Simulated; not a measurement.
# Cost against accuracy in the optics of VSe2 (model structure), part 2 of 2

Aim: to see which settings the spectrum of VSe2 (model structure) depends on, and what each costs. The structure is a model built here, which may or may not match a known phase.

DFT, PBE, plane-wave PAW, default files, scalar-relativistic, independent-particle optical response without local fields.

So far. Step 4 (Spin-orbit coupling): The static polarisability stays at 11.0 Å, the least direct gap goes from 0.677 to 0.627 eV, the onset goes from 0.677 to 0.627 eV and the strongest peak goes from 3.13 to 3.01 eV, at 8.9 times the base run's time. Step 5 (Sum at the mesh points, 16×16×1): The static polarisability goes from 11.0 to 11.1 Å and the least direct gap goes from 0.677 to 0.736 eV, in 46 % of the base run's time.

## Step 7: Coarser mesh, 9×9×1

The spectrum is a sum over the zone, so the mesh is the first thing to converge.

Input file input.yaml:

```yaml
crystal:
  lattice:
    - [3.3405549543, 0.0, 0.0]
    - [1.6702774772, 2.8930054532, 0.0]
    - [0.0, 0.0, 18.2]
  atoms:
    - { symbol: Se, position: [0.0, 0.0, 0.587795905] }
    - { symbol: Se, position: [0.0, 0.0, 0.412204095] }
    - { symbol: V, position: [0.3333333333, 0.3333333333, 0.4999887947], spin: 2.0 }
magnetization:
  spin_polarized: true
kpoints:
  mp_grid: { grid: [9, 9, 1] }
scf:
  occupations: { method: gaussian, width: 0.02 }
hamiltonian:
  xc: pbe
  pseudopotentials: { kind: paw }
output:
  optics:
    e_range: [0, 20]
    de: 0.05
    sigma: 0.1
    nscf_kmesh: { grid: [9, 9, 1] }
    bands: { spectra_wanted_up_to: 20 }
```

Run with:

```sh
$ dft run input.yaml --threads 4 --pin off --max-ram 8192MiB --backend cpu --events-out ev --progress --plain --runs-dir out
```

Numbers of over 12 decimals in the logs are rounded to 6 here.

The program printed:

```text
[...]
Crystal: 3 atoms, lattice volume = 175.889 Å³
Basis set: ecut = 420 eV, 3493 PW (Γ)
Bands: 29, of which v1, the nominal top of the filled ones, is band 23 counted from 1 (22 counted from 0)
[...]
k-points: 12 of 81 (time reversal used)
[...]
SCF 1 converged in 16 iterations: F = -13852.704607 eV  dr2 = 7.05e-13
[...]
SCF converged after 16 iterations
Magnetization: 1.0000 μB (23.0000 up, 22.0000 down)
[...]
Free energy (F): -13852.704607 eV
[...]
Fermi energy:    0.001129 eV
[...]
(head of the table of spectra)
# eps_inf(xx yy zz) = 8.565173 8.565173 4.110514
# eps_inf_bands = all
# eps_inf_summed_bands(xx yy zz) = 8.548661 8.548661 4.094389
# eps_inf_completed(xx yy zz) = 8.565173 8.565173 4.110514
# k_sum = mesh_cells
# eps2_relative_error = 0.0012
# eps_inf_relative_error = 0.0038
# f_sum_n_eff(xx yy zz) = 19.998640 19.998640 20.013561 of n_electrons = 45.000000
# f_sum_n_eff_momentum_only(xx yy zz) = 16.828935 16.828935 16.779001
# n_bands = 82
# n_bands_set_by = photon_energy
# valid_up_to_ev = 26.226453
# evaluated_top_ev = 95.100000
# all_electron_strengths = true
# band_completion = completed
# lanczos_steps = 7
# wanted_up_to_ev = 20.000000
# change_inside_cells = 0.0017 (estimated)
```

Elapsed: 24 s, on 4 threads of Intel Xeon Platinum 8559C (Emerald Rapids), shared host; peak memory 1.2 GiB.

Numbers from this step:

```
static polarisability along x                         : 10.96 Å
onset (0.5 % absorbance, or the direct gap if higher) : 0.6765 eV
strongest absorbance peak                             : 3.130 eV
peak absorbance                                       : 19.72 %
least direct gap on the mesh                          : 0.6765 eV
spectra valid up to                                   : 26.23 eV
electrons in the f-sum                                : 20.00
```

The absorbance of the free sheet has structure finer than the step of the table below, so its rows give means over 0.5 eV, whole bins alone (the curve runs from 0 to 20 eV). Peaks (eV: height): base run 1.85: 9.30, 3.15: 19.6, 4.95: 14.9, 9.05: 17.9, 11.95: 13.3; coarser mesh, 9×9×1 1.85: 9.30, 3.15: 19.6, 4.95: 14.9, 9.05: 17.9, 11.95: 13.3.

The runs together. Table of absorbance of the free sheet by photon energy; means over each step:

```csv
photon energy (eV),base run (%),"coarser mesh, 9×9×1 (%)"
0.5,0.337,0.337
1.0,5.45,5.45
1.5,6.01,6.02
2.0,7.22,7.22
2.5,8.86,8.86
3.0,17.5,17.5
3.5,17.3,17.3
4.0,14.6,14.6
4.5,12.7,12.7
5.0,12.4,12.4
5.5,6.82,6.82
6.0,3.66,3.66
6.5,2.87,2.87
7.0,2.71,2.71
7.5,3.77,3.77
8.0,7.14,7.14
8.5,11.5,11.4
9.0,16.8,16.8
9.5,14.4,14.4
10.0,13.7,13.7
10.5,13.8,13.8
11.0,9.19,9.19
11.5,9.37,9.37
12.0,11.9,11.9
12.5,7.58,7.58
13.0,7.82,7.81
13.5,7.03,7.02
14.0,7.17,7.17
14.5,5.98,5.98
15.0,5.78,5.78
15.5,5.47,5.46
16.0,4.67,4.67
16.5,3.68,3.68
17.0,2.86,2.85
17.5,2.57,2.57
18.0,2.63,2.63
18.5,2.19,2.19
19.0,1.97,1.97
19.5,2.10,2.10
```

The static polarisability stays at 11.0 Å, the least direct gap stays at 0.677 eV, the onset stays at 0.677 eV and the strongest peak stays at 3.13 eV, in 58 % of the base run's time.

## Step 8: Biaxial strain, x -2.0 %, y -2.0 %

How does the response follow a deformation of the cell?

input.yaml, the sections that differ from step 7:

```yaml
crystal:
  lattice:
    - [3.2737438552, 0.0, 0.0]
    - [1.6368719276, 2.8351453441, 0.0]
    - [0.0, 0.0, 18.2]
  atoms:
    - { symbol: Se, position: [0.0, 0.0, 0.587795905] }
    - { symbol: Se, position: [0.0, 0.0, 0.412204095] }
    - { symbol: V, position: [0.3333333333, 0.3333333333, 0.4999887947], spin: 2.0 }
output:
  optics:
    e_range: [0, 20]
    de: 0.05
    sigma: 0.1
    nscf_kmesh: { grid: [18, 18, 1] }
    bands: { spectra_wanted_up_to: 20 }
# magnetization, kpoints, scf, hamiltonian: as in step 7
```

The program printed:

```text
[...]
Crystal: 3 atoms, lattice volume = 168.924 Å³
Basis set: ecut = 420 eV, 3349 PW (Γ)
Bands: 29, of which v1, the nominal top of the filled ones, is band 23 counted from 1 (22 counted from 0)
[...]
k-points: 12 of 81 (time reversal used)
[...]
SCF 1 converged in 14 iterations: F = -13852.672211 eV  dr2 = 1.94e-12
[...]
SCF converged after 14 iterations
Magnetization: 1.0000 μB (23.0000 up, 22.0000 down)
[...]
Free energy (F): -13852.672211 eV
[...]
Fermi energy:    0.248946 eV
[...]
(head of the table of spectra)
# eps_inf(xx yy zz) = 9.541339 9.541339 4.169317
# eps_inf_bands = all
# eps_inf_summed_bands(xx yy zz) = 9.524409 9.524409 4.152808
# eps_inf_completed(xx yy zz) = 9.541339 9.541339 4.169317
# k_sum = mesh_cells
# eps2_relative_error = 0.0006
# eps_inf_relative_error = 0.0038
# f_sum_n_eff(xx yy zz) = 20.056961 20.056961 20.087474 of n_electrons = 45.000000
# f_sum_n_eff_momentum_only(xx yy zz) = 16.837976 16.837976 16.795805
# n_bands = 81
# n_bands_set_by = photon_energy
# valid_up_to_ev = 26.232951
# evaluated_top_ev = 95.100000
# all_electron_strengths = true
# band_completion = completed
# lanczos_steps = 6
# wanted_up_to_ev = 20.000000
# change_inside_cells = 0.0009 (estimated)
```

It took 43 s on 4 threads; peak memory 1.6 GiB; 2.8 min of CPU time.

Read-outs, printed or worked out from the files:

```
magnetization                                         : 1.0000 μB
absolute magnetization                                : 1.249 μB
site moments                                          : -0.04219, -0.04219, 0.8823 μB
static polarisability along x                         : 12.37 Å
onset (0.5 % absorbance, or the direct gap if higher) : 0.6813 eV
strongest absorbance peak                             : 3.219 eV
peak absorbance                                       : 20.87 %
least direct gap on the mesh                          : 0.6813 eV
bands summed                                          : 81
program's estimate of the k-sum error in Im epsilon   : 0.06 %
electrons in the f-sum                                : 20.06
```

The atoms keep their fractional positions in the strained cell; they aren't relaxed.

The absorbance of the free sheet has structure finer than the step of the table below, so its rows give means over 0.5 eV, whole bins alone (the curve runs from 0 to 20 eV). Peaks (eV: height): base run 1.85: 9.30, 3.15: 19.6, 4.95: 14.9, 9.05: 17.9, 11.95: 13.3; biaxial strain, x -2.0 %, y -2.0 % 0.80: 6.98, 3.20: 20.8, 5.10: 15.4, 7.85: 8.33, 9.25: 20.2, 12.10: 12.4.

The runs together. Absorbance of the free sheet against photon energy; means over each step:

```csv
photon energy (eV),base run (%),"biaxial strain, x -2.0 %, y -2.0 % (%)"
0.5,0.337,1.42
1.0,5.45,5.30
1.5,6.01,5.56
2.0,7.22,6.78
2.5,8.86,7.30
3.0,17.5,17.8
3.5,17.3,18.3
4.0,14.6,15.4
4.5,12.7,13.6
5.0,12.4,14.0
5.5,6.82,8.96
6.0,3.66,4.61
6.5,2.87,3.35
7.0,2.71,2.68
7.5,3.77,2.93
8.0,7.14,6.83
8.5,11.5,9.41
9.0,16.8,16.3
9.5,14.4,16.8
10.0,13.7,14.3
10.5,13.8,13.9
11.0,9.19,11.9
11.5,9.37,7.99
12.0,11.9,11.3
12.5,7.58,9.53
13.0,7.82,7.56
13.5,7.03,7.54
14.0,7.17,7.39
14.5,5.98,6.18
15.0,5.78,5.95
15.5,5.47,5.46
16.0,4.67,5.01
16.5,3.68,4.31
17.0,2.86,3.55
17.5,2.57,2.80
18.0,2.63,2.38
18.5,2.19,2.55
19.0,1.97,2.26
19.5,2.10,1.98
```

The static polarisability goes from 11.0 to 12.4 Å, the least direct gap goes from 0.677 to 0.681 eV, the onset goes from 0.677 to 0.681 eV and the strongest peak goes from 3.13 to 3.22 eV, at about the same cost.

## Step 9: Runs side by side

Missteps, static runs and runs along another axis are left out of this table.

Times are for 4 threads of Intel Xeon Platinum 8559C (Emerald Rapids), shared host. Results by setting:

```csv
no.,run,static polarisability along x (Å),least direct gap on the mesh (eV),time,memory (GiB)
1,spectrum,10.96,0.6765,41 s,1.6
2,spin-orbit coupling,11.04,0.6272,6.1 min,3.9
3,"sum at the mesh points, 16×16×1 (k not converged)",11.10,0.7358,19 s,1.1
4,"coarser mesh, 9×9×1",10.96,0.6765,24 s,1.2
5,"biaxial strain, x -2.0 %, y -2.0 %",12.37,0.6813,43 s,1.6
```

## Step 10: Results

| Property | Result |
| --- | --- |
| static polarisability along x | 11.0 Å |
| onset (0.5 % absorbance, or the direct gap if higher) | 0.677 eV |
| strongest absorbance peak | 3.13 eV |
| peak absorbance | 19.7 % |

The static polarisability, missteps apart, moves most in “biaxial strain, x -2.0 %, y -2.0 %” (+13 %) and “sum at the mesh points, 16×16×1” (+1 %). It changes by under 1 % in “spin-orbit coupling” and “coarser mesh, 9×9×1”. Lines 0.1 eV wide carry a tail of absorption under the direct gap, past the threshold already at 0.63 eV. Across the runs of step 9 the static polarisability along x runs from 11.0 Å (spectrum) to 12.4 Å (biaxial strain, x -2.0 %, y -2.0 %), while the wall time spans a factor of 19. Excitons and phonon-assisted transitions are missing, and so are local fields; PBE gaps are as a rule too small, which pulls the onset down and the polarisability up. In the base run ε includes the program's bounded estimate of what the bands above those summed add. The magnetic state comes from one start and need not be the lowest. In the base run the cell is 18.2 Å high, and the in-plane polarisability is (ε − 1) times that height over 4π; a run in another cell uses its own height.

[Logs are printed without paths, hosts, clocks, repeated set-up lines and the standing remarks that a program may print on its own settings, such as how far it seeks lower states.]

[Hosts, paths, dates, database ids (printed as entryN), source tags and the programs' standing remarks are cut or masked in the printed files.]
